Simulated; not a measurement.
# Optical spectrum of K2MgS2 (model structure), level by level

Aim: to see which settings the spectrum of K2MgS2 (model structure) depends on, and what each costs. The cell was made here by substitution or stacking, whether or not such a phase is known. It was built so: All Ni replaced by Mg and O replaced by S in the I4/mmm structure of K2NiO2.

Main program and level: unnamed code; DFT, PBE, plane-wave PAW, default files, scalar-relativistic, independent-particle optical response without local fields.

This is a report of a sequence of runs, with most program output left out.

**1. Set-up**

It takes space group I4/mmm (No. 139, tetragonal). The conventional cell has a = 4.463 Å, b = 4.463 Å, c = 14.497 Å, α = 90.00°, β = 90.00°, γ = 90.00°. K has 5 S at 3.06 to 3.18 Å nearest. Nearest to S lie 1 Mg at 1.90 Å and 5 K at 3.06 to 3.18 Å. Nearest to Mg lie 2 S at 1.90 Å. All Ni replaced by Mg and O replaced by S in the I4/mmm structure of K2NiO2. Farther neighbours and most contacts between anions are not listed.

As a file:

```cif
data_structure
_symmetry_space_group_name_H-M 'P 1'
_symmetry_Int_Tables_number 1
_cell_length_a 7.9056
_cell_length_b 7.9056
_cell_length_c 7.9056
_cell_angle_alpha 147.206
_cell_angle_beta 147.206
_cell_angle_gamma 47.059
_cell_volume 144.39
loop_
_atom_site_label
_atom_site_type_symbol
_atom_site_fract_x
_atom_site_fract_y
_atom_site_fract_z
_atom_site_occupancy
K1 K 0.34260 0.34260 0.00000 1
K2 K 0.65740 0.65740 0.00000 1
S3 S 0.13140 0.13140 0.00000 1
S4 S 0.86860 0.86860 0.00000 1
Mg5 Mg 0.00000 0.00000 0.00000 1
```

**2. Relaxation**

Spectra hang on bond lengths, so the cell is first brought to its minimum.

This step: DFT, PBE, plane-wave PAW, default files, scalar-relativistic, relaxation.

File input.yaml:

```yaml
crystal:
  lattice:
    - [-2.23166012, 2.23166012, 7.24826586]
    - [2.23166012, -2.23166012, 7.24826586]
    - [2.23166012, 2.23166012, -7.24826586]
  atoms:
    - { symbol: K, position: [0.3426, 0.3426, 0.0] }
    - { symbol: K, position: [0.6574, 0.6574, 0.0] }
    - { symbol: S, position: [0.1314, 0.1314, 0.0] }
    - { symbol: S, position: [0.8686, 0.8686, 0.0] }
    - { symbol: Mg, position: [0.0, 0.0, 0.0] }
kpoints:
  mp_grid: { grid: [7, 7, 7] }
scf:
  occupations: { method: fermi_dirac, width: 0.05 }
hamiltonian:
  xc: pbe
  pseudopotentials: { kind: paw }
output:
  forces: true
  stress: true
relax:
  f_tol: 0.02
  max_steps: 50
  cell: {}
```

Launch:

```bash
dft run input.yaml --threads 4 --pin off --max-ram 8192MiB --backend cpu --events-out ev --progress --plain --runs-dir out
```

It took 15 s on 4 threads of AMD EPYC 7R43, shared host; peak memory 0.57 GiB; 51 s of CPU time.

The steps of the relaxation:

```csv
step,energy less that of the first step (eV),largest force component (eV/Å),pressure (GPa),volume (Å³)
1,0.0000,7.4775,13.05,144.39
2,-2.0464,1.0379,3.91,154.34
3,-2.3022,0.4297,1.57,165.58
4,-2.3630,0.1028,0.25,173.06
5,-2.3660,0.0135,0.01,174.09
6,-2.3662,0.0030,-0.01,173.97
7*,-2.3693,0.0040,0.02,173.97
8,-2.3693,0.0209,0.00,174.25
9,-2.3694,0.0005,0.00,174.09
10*,-2.3694,0.0004,0.00,174.09
```

Relaxation steps marked * repeat the geometry before them on a plane-wave basis chosen anew for their cell, so energy and pressure can jump there.

Forces are held to the 16 operations that the run works with; a distortion that breaks them can't arise in this run.

```csv
cell as run,before,after,change
a (Å),7.906,8.898,+12.5 %
b (Å),7.906,8.898,+12.5 %
c (Å),7.906,8.898,+12.5 %
α (°),147.21,150.15,+2.0 %
β (°),147.21,150.15,+2.0 %
γ (°),47.06,42.72,-9.2 %
volume (Å³/atom),28.88,34.82,+20.6 %
```

The atoms that moved most (Å, as changes of fractional coordinates times the final cell):

```csv
atom,dx,dy,dz,length
K2,0.000,0.000,0.186,0.186
K1,0.000,0.000,-0.186,0.186
S3,0.000,0.000,0.081,0.081
S4,0.000,0.000,-0.081,0.081
```

The relaxed structure:

```cif
data_structure
_symmetry_space_group_name_H-M 'P 1'
_symmetry_Int_Tables_number 1
_cell_length_a 8.8977
_cell_length_b 8.8977
_cell_length_c 8.8977
_cell_angle_alpha 150.148
_cell_angle_beta 150.148
_cell_angle_gamma 42.724
_cell_volume 174.09
loop_
_atom_site_label
_atom_site_type_symbol
_atom_site_fract_x
_atom_site_fract_y
_atom_site_fract_z
_atom_site_occupancy
K1 K 0.33135 0.33135 0.00000 1
K2 K 0.66865 0.66865 0.00000 1
S3 S 0.13630 0.13630 0.00000 1
S4 S 0.86370 0.86370 0.00000 1
Mg5 Mg 0.00000 0.00000 0.00000 1
```

The relaxation ends with a largest force component of 4.5e-4 eV/Å and a pressure of 0.00 GPa.

**3. Spectrum**

The spectrum is a sum over vertical transitions between filled and empty bands at the fixed density, so many empty bands are needed.

This step: DFT, PBE, plane-wave PAW, default files, scalar-relativistic, independent-particle optical response without local fields.

File input.yaml:

```yaml
crystal:
  lattice:
    - [-2.2917583312, 2.2917583312, 8.2864050954]
    - [2.2917583312, -2.2917583312, 8.2864050954]
    - [2.2917583312, 2.2917583312, -8.2864050954]
  atoms:
    - { symbol: K, position: [0.3313500401, 0.3313500401, 0.0] }
    - { symbol: K, position: [0.6686499599, 0.6686499599, 0.0] }
    - { symbol: S, position: [0.1363014474, 0.1363014474, 0.0] }
    - { symbol: S, position: [0.8636985526, 0.8636985526, 0.0] }
    - { symbol: Mg, position: [0.0, 0.0, 0.0] }
kpoints:
  mp_grid: { grid: [7, 7, 7] }
scf:
  occupations: { method: fixed }
hamiltonian:
  xc: pbe
  pseudopotentials: { kind: paw }
output:
  optics:
    e_range: [0, 22]
    de: 0.05
    sigma: 0.1
    nscf_kmesh: { grid: [10, 10, 10] }
    bands: { spectra_wanted_up_to: 22 }
```

Elapsed: 77 s, on 4 threads; peak memory 3.3 GiB; 4.9 min of CPU time.

Read-outs, printed or worked out from the files:

| Item | Value |
| --- | --- |
| electronic dielectric constant ε∞, mean over x, y and z (by symmetry where fewer were run) | 3.773 |
| absorption onset, first axis (α over 10⁴ cm⁻¹, or the direct gap if that lies higher) | 1.711 eV |
| main peak of Im epsilon, first axis | 6.837 eV |
| photocurrent from vertical transitions in a film 500 nm thick on a perfect mirror (two passes), AM1.5G, no front reflection, all carriers collected | 22.57 mA/cm² |
| least direct gap on the mesh | 1.609 eV |
| bands summed | 102 |
| spectra valid up to | 30.10 eV |
| program's estimate of the k-sum error in Im epsilon | 0.2 % |
| electrons in the f-sum | 26.55 |

The Im ε has structure finer than the step of the table below, so its rows give means over 0.5 eV, whole bins alone (the curve runs from 0 to 22 eV). Peaks (eV: height): E ∥ x or y 2.45: 1.59, 4.90: 3.56, 5.90: 3.30, 6.85: 5.44, 20.85: 1.56; E ∥ z 3.75: 7.85, 4.55: 5.46, 5.95: 4.88, 7.75: 3.27, 11.50: 1.78, 20.95: 1.57.

Table of Im ε by photon energy; means over each step:

```csv
photon energy (eV),E ∥ x or y,E ∥ z
1.0,0,0
1.5,0.0500,3.2e-4
2.0,0.997,0.0506
2.5,1.48,0.543
3.0,1.02,2.72
3.5,0.603,5.81
4.0,0.993,5.71
4.5,1.53,5.21
5.0,3.26,3.35
5.5,2.97,3.40
6.0,2.88,4.22
6.5,3.20,2.45
7.0,4.40,1.77
7.5,3.15,2.07
8.0,2.79,1.99
8.5,3.12,1.75
9.0,2.71,0.944
9.5,1.61,0.772
10.0,0.969,0.807
10.5,0.639,1.01
11.0,0.564,1.14
11.5,0.633,1.62
12.0,0.973,0.988
12.5,0.742,0.612
13.0,0.482,0.562
13.5,0.508,0.433
14.0,0.744,0.371
14.5,0.370,0.406
15.0,0.238,0.540
15.5,0.215,0.347
16.0,0.246,0.257
16.5,0.300,0.207
17.0,0.302,0.300
17.5,0.383,0.442
18.0,0.610,0.627
18.5,0.455,0.395
19.0,0.611,0.734
19.5,0.552,0.905
20.0,0.792,0.812
20.5,1.17,0.955
21.0,1.47,1.42
21.5,1.14,1.13
```

**4. Sum at the mesh points, 10×10×10**

Without k·p interpolation the sum runs over the mesh points alone, as most programs do it; it is cheaper and noisier.

Edit input.yaml of step 3 so:

```diff
@@ -24,2 +24,3 @@
     nscf_kmesh: { grid: [10, 10, 10] }
+    kdotp_interpolation: "off"
     bands: { spectra_wanted_up_to: 22 }
```

The job ended after 35 s (4 threads; peak memory 1.6 GiB).

This step gave:

* spectra valid up to: 30.16 eV

The sum runs over mesh points 0.19 Å⁻¹ apart with no interpolation, so peaks are partly noise of the mesh and static values carry its error.

The Im ε, E ∥ x or y has structure finer than the step of the table below, so its rows give means over 0.5 eV, whole bins alone (the curve runs from 0 to 22 eV). Peaks (eV: height): base run 2.45: 1.59, 4.90: 3.56, 5.90: 3.30, 6.85: 5.44, 20.85: 1.56; sum at the mesh points, 10×10×10 2.45: 1.66, 4.90: 3.65, 6.85: 5.40, 8.70: 3.64, 20.75: 1.65.

The runs together, line E ∥ x or y. The Im ε, E ∥ x or y by photon energy; means over each step:

```csv
photon energy (eV),base run,"sum at the mesh points, 10×10×10"
1.0,0,0
1.5,0.0500,0.0714
2.0,0.997,0.974
2.5,1.48,1.47
3.0,1.02,1.05
3.5,0.603,0.589
4.0,0.993,0.980
4.5,1.53,1.53
5.0,3.26,3.22
5.5,2.97,3.05
6.0,2.88,2.89
6.5,3.20,3.13
7.0,4.40,4.44
7.5,3.15,3.16
8.0,2.79,2.76
8.5,3.12,3.18
9.0,2.71,2.64
9.5,1.61,1.62
10.0,0.969,0.971
10.5,0.639,0.646
11.0,0.564,0.548
11.5,0.633,0.644
12.0,0.973,0.976
12.5,0.742,0.736
13.0,0.482,0.493
13.5,0.508,0.509
14.0,0.744,0.735
14.5,0.370,0.365
15.0,0.238,0.240
15.5,0.215,0.221
16.0,0.246,0.247
16.5,0.300,0.293
17.0,0.302,0.311
17.5,0.383,0.373
18.0,0.610,0.617
18.5,0.455,0.457
19.0,0.611,0.607
19.5,0.552,0.549
20.0,0.792,0.800
20.5,1.17,1.17
21.0,1.47,1.47
21.5,1.14,1.15
```

ε∞ stays at 3.77 and the least direct gap stays at 1.61 eV, in 46 % of the base run's time.

**5. Norm-conserving files**

The geometry of step 3 again, with the potentials and the cutoff changed.

Another family of potentials for the same physics.

This step: DFT, PBE, plane waves, norm-conserving files, scalar-relativistic, independent-particle optical response without local fields.

Edit input.yaml of step 4 so:

```diff
@@ -17,3 +17,3 @@
   xc: pbe
-  pseudopotentials: { kind: paw }
+  pseudopotentials: { kind: nc }
 output:
@@ -24,3 +24,2 @@
     nscf_kmesh: { grid: [10, 10, 10] }
-    kdotp_interpolation: "off"
     bands: { spectra_wanted_up_to: 22 }
```

The cutoff isn't typed and follows the default for these files.

Run time: 7.1 min. Hardware: 4 threads; peak memory 6.1 GiB.

This step gave:

```
electronic dielectric constant ε∞, mean over x, y and z (by symmetry where fewer were run)                                                          : 3.777
absorption onset, first axis (α over 10⁴ cm⁻¹, or the direct gap if that lies higher)                                                               : 1.713 eV
main peak of Im epsilon, first axis                                                                                                                 : 6.840 eV
photocurrent from vertical transitions in a film 500 nm thick on a perfect mirror (two passes), AM1.5G, no front reflection, all carriers collected : 22.52 mA/cm²
least direct gap on the mesh                                                                                                                        : 1.611 eV
spectra valid up to                                                                                                                                 : 30.11 eV
program's estimate of the k-sum error in Im epsilon                                                                                                 : 0.21 %
electrons in the f-sum                                                                                                                              : 26.97
```

The Im ε, E ∥ x or y has structure finer than the step of the table below, so its rows give means over 0.5 eV, whole bins alone (the curve runs from 0 to 22 eV). Peaks (eV: height): base run 2.45: 1.59, 4.90: 3.56, 5.90: 3.30, 6.85: 5.44, 20.85: 1.56; norm-conserving files 2.45: 1.58, 4.90: 3.56, 5.90: 3.30, 6.85: 5.44, 20.85: 1.60.

The runs together, line E ∥ x or y. Table of Im ε, E ∥ x or y by photon energy; means over each step:

```csv
photon energy (eV),base run,norm-conserving files
1.0,0,0
1.5,0.0500,0.0487
2.0,0.997,0.991
2.5,1.48,1.48
3.0,1.02,1.01
3.5,0.603,0.599
4.0,0.993,0.990
4.5,1.53,1.51
5.0,3.26,3.26
5.5,2.97,2.97
6.0,2.88,2.88
6.5,3.20,3.19
7.0,4.40,4.41
7.5,3.15,3.16
8.0,2.79,2.80
8.5,3.12,3.13
9.0,2.71,2.72
9.5,1.61,1.62
10.0,0.969,0.975
10.5,0.639,0.645
11.0,0.564,0.569
11.5,0.633,0.636
12.0,0.973,0.981
12.5,0.742,0.755
13.0,0.482,0.492
13.5,0.508,0.515
14.0,0.744,0.756
14.5,0.370,0.378
15.0,0.238,0.243
15.5,0.215,0.219
16.0,0.246,0.251
16.5,0.300,0.306
17.0,0.302,0.308
17.5,0.383,0.388
18.0,0.610,0.619
18.5,0.455,0.463
19.0,0.611,0.620
19.5,0.552,0.563
20.0,0.792,0.807
20.5,1.17,1.20
21.0,1.47,1.51
21.5,1.14,1.18
```

ε∞ hardly moves (3.773 to 3.777), the least direct gap stays at 1.61 eV, the onset stays at 1.71 eV and the main peak stays at 6.84 eV, at 5.6 times the base run's time.

**6. All-electron LAPW**

The same functional with all electrons and no frozen core.

This step: DFT, PBE, all-electron LAPW, scalar-relativistic, independent-particle optical response without local fields.

Edit input.yaml of step 5 so:

```diff
@@ -17,3 +17,3 @@
   xc: pbe
-  pseudopotentials: { kind: nc }
+  pseudopotentials: { kind: all_electron, lapw: {} }
 output:
```

The job ended after 2.5 min (4 threads; peak memory 2 GiB; 10 min of CPU time).

Numbers from this step:

* electronic dielectric constant ε∞, mean over x, y and z (by symmetry where fewer were run): 3.763
* least direct gap on the mesh: 1.612 eV
* bands summed: 131
* spectra valid up to: 33.36 eV
* electrons in the f-sum: 31.28

The sum runs over mesh points 0.19 Å⁻¹ apart with no interpolation, so peaks are partly noise of the mesh and static values carry its error.

The Im ε, E ∥ x or y has structure finer than the step of the table below, so its rows give means over 0.5 eV, whole bins alone (the curve runs from 0 to 22 eV). Peaks (eV: height): base run 2.45: 1.59, 4.90: 3.56, 5.90: 3.30, 6.85: 5.44, 20.85: 1.56; all-electron LAPW 2.45: 1.66, 4.90: 3.66, 6.85: 5.41, 8.70: 3.65, 20.75: 1.65.

The runs together, line E ∥ x or y. The Im ε, E ∥ x or y by photon energy; means over each step:

```csv
photon energy (eV),base run,all-electron LAPW
1.0,0,0
1.5,0.0500,0.0693
2.0,0.997,0.968
2.5,1.48,1.47
3.0,1.02,1.05
3.5,0.603,0.585
4.0,0.993,0.981
4.5,1.53,1.52
5.0,3.26,3.22
5.5,2.97,3.05
6.0,2.88,2.90
6.5,3.20,3.13
7.0,4.40,4.44
7.5,3.15,3.15
8.0,2.79,2.76
8.5,3.12,3.18
9.0,2.71,2.65
9.5,1.61,1.62
10.0,0.969,0.971
10.5,0.639,0.646
11.0,0.564,0.547
11.5,0.633,0.644
12.0,0.973,0.976
12.5,0.742,0.737
13.0,0.482,0.494
13.5,0.508,0.510
14.0,0.744,0.735
14.5,0.370,0.365
15.0,0.238,0.240
15.5,0.215,0.221
16.0,0.246,0.246
16.5,0.300,0.293
17.0,0.302,0.311
17.5,0.383,0.373
18.0,0.610,0.616
18.5,0.455,0.457
19.0,0.611,0.607
19.5,0.552,0.549
20.0,0.792,0.799
20.5,1.17,1.17
21.0,1.47,1.47
21.5,1.14,1.15
```

ε∞ goes from 3.77 to 3.76 and the least direct gap stays at 1.61 eV, at 2.0 times the base run's time. This run lacks the estimate for the higher bands; the summed bands alone gave 3.76 in the other. Part of this change is the error of a sum at mesh points without interpolation, not the method.

**7. The ladder**

Times are for 4 threads of AMD EPYC 7R43, shared host. The series side by side:

```csv
no.,run,"electronic dielectric constant ε∞, mean over x, y and z (by symmetry where fewer were run)",least direct gap on the mesh (eV),time,memory (GiB)
1,spectrum,3.773,1.609,77 s,3.3
2,"sum at the mesh points, 10×10×10 (k not converged)",3.773,1.609,35 s,1.6
3,norm-conserving files,3.777,1.611,7.1 min,6.1
4,all-electron LAPW (k not converged),3.763,1.612,2.5 min,2.0
```

**8. Summary of results**

```json
{
  "electronic dielectric constant ε∞, mean over x, y and z (by symmetry where fewer were run) (independent particles)": "3.77",
  "absorption onset, first axis (α over 10⁴ cm⁻¹, or the direct gap if that lies higher)": "1.71 eV",
  "main peak of Im epsilon, first axis": "6.84 eV",
  "photocurrent from vertical transitions in a film 500 nm thick on a perfect mirror (two passes), AM1.5G, no front reflection, all carriers collected": "22.6 mA/cm²"
}
```

In words: ε∞ changes by under 1 % in “norm-conserving files”, “sum at the mesh points, 10×10×10” and “all-electron LAPW”. The absorption coefficient passes 10⁴ cm⁻¹ at 1.71 eV, inside the visible range. Excitons and phonon-assisted transitions are missing, and so are local fields; PBE gaps are as a rule too small, which pulls the onset down and ε∞ up. In the base run ε includes the program's bounded estimate of what the bands above those summed add. The cell grew by 21 % in the relaxation, which can come from the guessed start or, where layers or molecules are weakly bound, from the missing dispersion term; a larger cell lowers ε.

[Logs are printed without paths, hosts, clocks, repeated set-up lines and the standing remarks that a program may print on its own settings, such as how far it seeks lower states.]

[Hosts, paths, dates, database ids (printed as entryN), source tags and the programs' standing remarks are cut or masked in the printed files.]
